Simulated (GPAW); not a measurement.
**MoSe2: optical spectrum from first principles**

Aim: the dielectric function of MoSe2, and the optical constants that follow from it. The cell comes from an older database entry, whose edges can differ from later determinations, mostly by under a per cent.

Calculated with GPAW 26.7.0; DFT, PBE, plane-wave PAW (GPAW data sets), scalar-relativistic, RPA, optical limit.

Report form: the programs' logs are mostly left out.

The database entry behind the starting cell has ideal inner coordinates that were not refined, so it need not match the best structure at ambient conditions.

## Step 1: Starting point

It takes space group P6_3/mmc (No. 194, hexagonal). Conventional cell: a = 3.288 Å, b = 3.288 Å, c = 12.900 Å, α = 90.00°, β = 90.00°, γ = 120.00°. Nearest to Mo lie 6 Se at 2.49 Å. Nearest to Se lie 3 Mo at 2.49 Å. Farther neighbours and most contacts between anions are not listed.

## Step 2: Ground state

First the ground state: is it a metal or has it a gap?

This step: DFT, PBE, plane-wave PAW (GPAW data sets), scalar-relativistic, ground state (GPAW 26.7.0).

Contents of gs.py:

```python
from ase import Atoms
from ase.dft.bandgap import bandgap
from gpaw import GPAW, PW, FermiDirac

atoms = Atoms(['Mo', 'Mo', 'Se', 'Se', 'Se', 'Se'],
              cell=[[3.288000000000, 0.000000000000, 0.000000000000],
                    [-1.644000000000, 2.847491527600, 0.000000000000],
                    [0.000000000000, 0.000000000000, 12.900000000000]],
              scaled_positions=[[0.666666666700, 0.333333333300, 0.750000000000],
                                [0.333333333300, 0.666666666700, 0.250000000000],
                                [0.666666666700, 0.333333333300, 0.375000000000],
                                [0.333333333300, 0.666666666700, 0.875000000000],
                                [0.666666666700, 0.333333333300, 0.125000000000],
                                [0.333333333300, 0.666666666700, 0.625000000000]],
              pbc=[True, True, True])
atoms.calc = GPAW(mode=PW(550), xc='PBE', kpts={'size': (9, 9, 2), 'gamma': True},
                  occupations=FermiDirac(0.05), maxiter=150, txt='gs.txt')
print('energy (eV)', atoms.get_potential_energy())
print('Fermi level (eV)', atoms.calc.get_fermi_level())
print('valence electrons', atoms.calc.get_number_of_electrons())
print('gap (eV)', bandgap(atoms.calc, output=None)[0])
print('direct gap (eV)', bandgap(atoms.calc, direct=True, output=None)[0])
atoms.calc.write('gs.gpw')
```

Command:

```bash
$ OMP_NUM_THREADS=1 python gs.py
```

Run time: 60 s. Hardware: 1 thread of Arm Neoverse V1, shared host; peak memory 0.23 GiB.

Read-outs, printed or worked out from the files:

| Quantity | Value |
| --- | --- |
| energy | -40.36 eV |
| Fermi energy | 8.822 eV |
| gap on the k-mesh | 0.8689 eV |
| direct gap on the mesh | 1.361 eV |
| electrons | 52 |

There is a gap, 0.87 eV on this mesh (points off the mesh can give less), so no carriers' term is needed.

## Step 3: Bands for the response

At the fixed density, many empty bands are solved on the mesh of the response, since the spectrum sums over them.

This step: DFT, PBE, plane-wave PAW (GPAW data sets), scalar-relativistic, bands at fixed density (GPAW 26.7.0).

Contents of nscf.py:

```python
from ase.dft.bandgap import bandgap
from gpaw import GPAW, FermiDirac

calc = GPAW('gs.gpw').fixed_density(kpts={'size': (12, 12, 3), 'gamma': True}, nbands=96, convergence={'bands': 90},
                                    occupations=FermiDirac(0.001), txt='nscf.txt')
print('gap (eV)', bandgap(calc, output=None)[0])
print('direct gap (eV)', bandgap(calc, direct=True, output=None)[0])
print('top band over the Fermi level (eV)', min(calc.get_eigenvalues(kpt=k)[89] for k in range(len(calc.get_ibz_k_points()))) - calc.get_fermi_level())
calc.write('full.gpw', mode='all')
```

Command:

```bash
$ OMP_NUM_THREADS=1 python nscf.py
```

It took 10 min on 1 thread; peak memory 0.51 GiB.

## Step 4: Dielectric function, RPA

Transitions between filled and empty bands, summed over the zone, give the optical response, so mesh, band count and broadening shape it.

The induced potential is part of this response.

This step: DFT, PBE, plane-wave PAW (GPAW data sets), scalar-relativistic, RPA, optical limit (GPAW 26.7.0).

Contents of df.py:

```python
from gpaw.response.df import DielectricFunction

df = DielectricFunction('full.gpw', frequencies={'type': 'nonlinear', 'domega0': 0.03, 'omega2': 8},
                        ecut=50,
                        eta=0.12,
                        nbands=90,
                        txt='df.txt')
for direction in ['x', 'z']:
    df.get_dielectric_function(xc='RPA', direction=direction, filename=f'df_{direction}.csv')
```

Command:

```bash
$ OMP_NUM_THREADS=1 python df.py
```

The job ended after 91 s (1 thread; peak memory 0.42 GiB).

Numbers from this step:

* electronic dielectric constant ε∞, mean over x, y and z (by symmetry where fewer were run): 12.17
* main peak of Im epsilon, first axis: 2.787 eV

Some rows of df_x.csv (energy; Re and Im without local fields; Re and Im with them):

```text
0.000000, 15.750783, -0.000000, 14.940799, -0.000000
0.429336, 16.079973, 0.194168, 15.240198, 0.176190
0.878195, 17.339599, 0.547253, 16.376784, 0.489759
1.347938, 20.498125, 3.055762, 19.199807, 2.630529
1.840057, 21.622698, 9.166187, 20.820763, 7.701475
2.356191, 21.911284, 18.052414, 22.438372, 15.838040
2.898142, 6.710439, 21.683396, 8.060342, 21.733988
3.467895, 4.660964, 14.240804, 4.149150, 15.014068
4.067647, 3.208210, 13.519793, 1.749283, 13.241337
4.699832, -1.464639, 11.572332, -1.942191, 10.894247
5.367152, -2.347573, 9.803506, -2.431298, 8.919338
6.072622, -2.809598, 7.540872, -2.087300, 7.292092
6.819608, -2.671972, 4.511901, -2.741461, 4.484929
7.611886, -1.431716, 2.695375, -1.621013, 2.685127
8.453705, 1.156559, 2.603770, 0.669490, 2.462547
9.349861, 1.561579, 4.339733, 1.021840, 3.709294
10.305790, -0.422676, 4.318305, -0.444389, 3.715237
11.327680, -1.565298, 3.143008, -1.369693, 2.739749
12.422601, -1.013627, 2.223097, -0.886896, 1.849748
13.598673, -1.012883, 1.834729, -0.812989, 1.477740
```

The Im ε has structure finer than the step of the table below, so its rows give means over 0.5 eV, whole bins alone (the curve runs from 0 to 14.0 eV). Peaks (eV: height): E ∥ x 2.78: 22.9; E ∥ z 2.47: 7.05, 7.38: 5.69, 9.48: 7.48.

Values under the direct gap are tails of Lorentzian lines. Im ε against photon energy; means over each step:

| photon energy (eV) | E ∥ x | E ∥ z |
| --- | --- | --- |
| 0.5 | 0.219 | 0.0447 |
| 1.0 | 0.754 | 0.113 |
| 1.5 | 3.48 | 0.291 |
| 2.0 | 8.43 | 1.84 |
| 2.5 | 18.3 | 5.69 |
| 3.0 | 20.2 | 4.36 |
| 3.5 | 15.6 | 3.53 |
| 4.0 | 14.4 | 3.30 |
| 4.5 | 12.6 | 2.56 |
| 5.0 | 10.0 | 2.74 |
| 5.5 | 8.03 | 2.70 |
| 6.0 | 7.15 | 3.13 |
| 6.5 | 5.43 | 3.21 |
| 7.0 | 3.86 | 4.16 |
| 7.5 | 3.07 | 5.29 |
| 8.0 | 2.21 | 3.93 |
| 8.5 | 2.54 | 4.63 |
| 9.0 | 3.10 | 6.62 |
| 9.5 | 3.99 | 7.02 |
| 10.0 | 4.26 | 5.84 |
| 10.5 | 3.96 | 5.57 |
| 11.0 | 3.84 | 5.26 |
| 11.5 | 2.84 | 4.54 |
| 12.0 | 2.44 | 3.52 |
| 12.5 | 2.05 | 2.81 |
| 13.0 | 2.14 | 2.12 |
| 13.5 | 1.57 | 1.71 |

The Re ε by photon energy:

| photon energy (eV) | E ∥ x | E ∥ z |
| --- | --- | --- |
| 0.0 | 14.9 | 6.64 |
| 0.5 | 15.4 | 6.73 |
| 1.0 | 16.9 | 7.03 |
| 1.5 | 19.1 | 7.74 |
| 2.0 | 20.3 | 9.79 |
| 2.5 | 18.9 | 6.56 |
| 3.0 | 6.28 | 4.63 |
| 3.5 | 4.17 | 4.85 |
| 4.0 | 1.08 | 3.92 |
| 4.5 | -1.18 | 4.20 |
| 5.0 | -1.99 | 4.52 |
| 5.5 | -2.72 | 4.58 |
| 6.0 | -1.87 | 4.63 |
| 6.5 | -3.26 | 4.90 |
| 7.0 | -2.30 | 5.37 |
| 7.5 | -1.88 | 3.51 |
| 8.0 | -0.428 | 3.39 |
| 8.5 | 0.704 | 4.90 |
| 9.0 | 0.939 | 3.89 |
| 9.5 | 0.975 | 1.72 |
| 10.0 | 0.247 | 0.470 |
| 10.5 | -0.171 | 0.295 |
| 11.0 | -1.37 | -0.558 |
| 11.5 | -1.10 | -1.36 |
| 12.0 | -1.31 | -1.33 |
| 12.5 | -0.712 | -1.42 |
| 13.0 | -1.13 | -1.22 |
| 13.5 | -0.947 | -0.397 |

The loss function −Im 1/ε at q → 0 has structure finer than the step of the table below, so its rows give means over 0.5 eV, whole bins alone (the curve runs from 0 to 14.0 eV). Peaks (eV: height): E ∥ x 8.27: 0.466, 12.50: 0.456; E ∥ z 13.60: 0.581.

Values under the direct gap are tails of Lorentzian lines. The loss function −Im 1/ε at q → 0 by energy loss; means over each step:

| energy loss (eV) | E ∥ x | E ∥ z |
| --- | --- | --- |
| 0.5 | 9.1e-4 | 9.8e-4 |
| 1.0 | 0.00250 | 0.00225 |
| 1.5 | 0.00864 | 0.00469 |
| 2.0 | 0.0160 | 0.0173 |
| 2.5 | 0.0256 | 0.0719 |
| 3.0 | 0.0445 | 0.107 |
| 3.5 | 0.0606 | 0.103 |
| 4.0 | 0.0690 | 0.123 |
| 4.5 | 0.0785 | 0.109 |
| 5.0 | 0.0965 | 0.0998 |
| 5.5 | 0.115 | 0.0959 |
| 6.0 | 0.128 | 0.0999 |
| 6.5 | 0.142 | 0.0948 |
| 7.0 | 0.196 | 0.0905 |
| 7.5 | 0.250 | 0.130 |
| 8.0 | 0.418 | 0.145 |
| 8.5 | 0.380 | 0.106 |
| 9.0 | 0.297 | 0.114 |
| 9.5 | 0.239 | 0.134 |
| 10.0 | 0.233 | 0.170 |
| 10.5 | 0.251 | 0.179 |
| 11.0 | 0.229 | 0.188 |
| 11.5 | 0.293 | 0.202 |
| 12.0 | 0.320 | 0.246 |
| 12.5 | 0.414 | 0.286 |
| 13.0 | 0.369 | 0.370 |
| 13.5 | 0.476 | 0.544 |

Table of refractive index n and extinction k by photon energy:

| photon energy (eV) | n, E ∥ x | k, E ∥ x | n, E ∥ z | k, E ∥ z |
| --- | --- | --- | --- | --- |
| 0.0 | 3.87 | 0 | 2.58 | 0 |
| 0.5 | 3.92 | 0.0270 | 2.59 | 0.00847 |
| 1.0 | 4.12 | 0.0800 | 2.65 | 0.0207 |
| 1.5 | 4.38 | 0.412 | 2.78 | 0.0483 |
| 2.0 | 4.59 | 0.826 | 3.14 | 0.216 |
| 2.5 | 4.78 | 1.97 | 2.84 | 1.22 |
| 3.0 | 3.68 | 2.70 | 2.36 | 0.976 |
| 3.5 | 3.15 | 2.39 | 2.33 | 0.773 |
| 4.0 | 2.69 | 2.49 | 2.12 | 0.748 |
| 4.5 | 2.46 | 2.69 | 2.12 | 0.553 |
| 5.0 | 2.06 | 2.50 | 2.21 | 0.600 |
| 5.5 | 1.67 | 2.35 | 2.21 | 0.572 |
| 6.0 | 1.66 | 2.15 | 2.27 | 0.706 |
| 6.5 | 1.21 | 2.17 | 2.33 | 0.716 |
| 7.0 | 0.993 | 1.81 | 2.46 | 0.833 |
| 7.5 | 0.916 | 1.65 | 2.24 | 1.22 |
| 8.0 | 0.934 | 1.14 | 2.06 | 0.922 |
| 8.5 | 1.30 | 0.997 | 2.39 | 0.908 |
| 9.0 | 1.43 | 1.06 | 2.41 | 1.39 |
| 9.5 | 1.59 | 1.25 | 2.16 | 1.72 |
| 10.0 | 1.54 | 1.45 | 1.79 | 1.65 |
| 10.5 | 1.37 | 1.43 | 1.71 | 1.63 |
| 11.0 | 1.20 | 1.68 | 1.51 | 1.69 |
| 11.5 | 1.01 | 1.46 | 1.29 | 1.74 |
| 12.0 | 0.856 | 1.43 | 1.09 | 1.59 |
| 12.5 | 0.821 | 1.18 | 0.912 | 1.50 |
| 13.0 | 0.811 | 1.34 | 0.785 | 1.35 |
| 13.5 | 0.648 | 1.17 | 0.809 | 1.03 |

The reflectivity at normal incidence has structure finer than the step of the table below, so its rows give means over 0.25 eV, whole bins alone (the curve runs from 0 to 14.0 eV). Peaks (eV: height): E ∥ x 2.819: 51.1, 4.561: 49.3, 6.494: 49.6, 11.177: 41.3, 12.261: 39.0, 13.254: 38.5; E ∥ z 2.432: 31.1, 7.323: 26.0, 9.617: 34.1, 12.342: 39.1.

Reflectivity at normal incidence against photon energy; means over each step:

| photon energy (eV) | E ∥ x (%) | E ∥ z (%) |
| --- | --- | --- |
| 0.25 | 34.8 | 19.5 |
| 0.50 | 35.2 | 19.7 |
| 0.75 | 35.9 | 20.0 |
| 1.00 | 37.1 | 20.5 |
| 1.25 | 39.0 | 21.2 |
| 1.50 | 40.0 | 22.2 |
| 1.75 | 42.3 | 23.9 |
| 2.00 | 42.9 | 26.9 |
| 2.25 | 46.3 | 29.7 |
| 2.50 | 48.8 | 29.2 |
| 2.75 | 50.6 | 24.0 |
| 3.00 | 49.6 | 22.7 |
| 3.25 | 47.9 | 19.2 |
| 3.50 | 45.2 | 20.1 |
| 3.75 | 46.8 | 19.8 |
| 4.00 | 46.0 | 17.8 |
| 4.25 | 46.8 | 16.7 |
| 4.50 | 48.4 | 15.8 |
| 4.75 | 47.0 | 16.9 |
| 5.00 | 46.9 | 17.2 |
| 5.25 | 46.5 | 17.3 |
| 5.50 | 46.7 | 17.1 |
| 5.75 | 43.9 | 18.5 |
| 6.00 | 43.7 | 18.8 |
| 6.25 | 47.4 | 18.3 |
| 6.50 | 49.0 | 19.4 |
| 6.75 | 46.5 | 20.2 |
| 7.00 | 44.9 | 22.3 |
| 7.25 | 40.5 | 25.1 |
| 7.50 | 42.2 | 25.2 |
| 7.75 | 37.3 | 21.8 |
| 8.00 | 26.9 | 19.6 |
| 8.25 | 20.3 | 19.9 |
| 8.50 | 17.4 | 22.7 |
| 8.75 | 18.6 | 26.7 |
| 9.00 | 18.6 | 28.9 |
| 9.25 | 20.5 | 30.4 |
| 9.50 | 23.3 | 33.0 |
| 9.75 | 26.6 | 32.6 |
| 10.00 | 28.4 | 31.6 |
| 10.25 | 30.6 | 30.7 |
| 10.50 | 28.8 | 31.6 |
| 10.75 | 32.5 | 33.2 |
| 11.00 | 37.4 | 34.0 |
| 11.25 | 39.4 | 35.7 |
| 11.50 | 35.3 | 37.7 |
| 11.75 | 37.0 | 38.5 |
| 12.00 | 37.4 | 36.8 |
| 12.25 | 37.9 | 37.8 |
| 12.50 | 31.0 | 38.2 |
| 12.75 | 31.2 | 37.0 |
| 13.00 | 35.9 | 36.9 |
| 13.25 | 38.2 | 32.6 |
| 13.50 | 36.1 | 25.3 |
| 13.75 | 31.1 | 19.2 |

From ε follow the optical constants at some laser and lamp lines:

| wavelength (nm) | n x | k x | R (%) x | 1/α x | n z | k z | R (%) z | 1/α z |
| --- | --- | --- | --- | --- | --- | --- | --- | --- |
| 1550 | 4.01 | 0.051 | 36.1 | 2.4 µm | 2.62 | 0.015 | 20.1 | 8.2 µm |
| 1064 | 4.24 | 0.130 | 38.3 | 649 nm | 2.68 | 0.027 | 20.9 | 3.2 µm |
| 800 | 4.40 | 0.409 | 40.0 | 156 nm | 2.80 | 0.054 | 22.5 | 1.2 µm |
| 450 | 4.43 | 2.566 | 50.9 | 14 nm | 2.52 | 0.911 | 23.7 | 39 nm |
| 405 | 3.57 | 2.647 | 48.8 | 12 nm | 2.29 | 0.963 | 22.1 | 33 nm |
| 248 | 2.06 | 2.498 | 47.2 | 7.9 nm | 2.21 | 0.600 | 17.1 | 33 nm |
| 193 | 1.29 | 2.230 | 49.5 | 6.9 nm | 2.32 | 0.678 | 19.2 | 23 nm |

Below the direct gap, k and the depth come from the tails of the Lorentzian lines, not from transitions.

Rows near the edge hang on the gap, which this functional as a rule makes too small, and phonon-assisted absorption is left out.

## Step 5: Outcome

| Item | Value |
| --- | --- |
| electronic dielectric constant ε∞, mean over x, y and z (by symmetry where fewer were run) (RPA) | 12.2 |
| main peak of Im epsilon, first axis | 2.79 eV |

**Reading.** At this level (PBE, RPA) MoSe2 has a mean ε∞ = 12.2 and n = 4.01 at 1550 nm (E ∥ x), and Im ε peaks at 2.8 eV (E ∥ x). On the mesh the gap is 0.87 eV and the least direct gap 1.36 eV, so on this mesh the band edges lie at different points. Local fields change the static value along x from 15.75 to 14.94 (-5 %). Distinct maxima of Im ε, read by a parabola through the highest points, lie at 2.79 eV (23), 3.79 eV (16), 4.20 eV (14) and 10.06 eV (4.6) for E ∥ x. The static values by axis are 14.94 (x), 6.64 (z). Excitons and phonon-assisted transitions are missing; PBE gaps are as a rule too small, which pulls the onset down and ε∞ up. The sum runs over mesh points, so small or evenly spaced maxima can still be ripples of the mesh. In this version of GPAW the matrix elements of the optical limit are incomplete, which can lower ε − 1 by up to a tenth where first-row anions or d states rule, and shift it by more in d metals.

[Machine, clock and banner lines and Python warnings are left out of the logs.]

[Logs are printed without paths, hosts, clocks, repeated set-up lines and the standing remarks that a program may print on its own settings, such as how far it seeks lower states.]

[Hosts, paths, dates, database ids (printed as entryN), source tags and the programs' standing remarks are cut or masked in the printed files.]
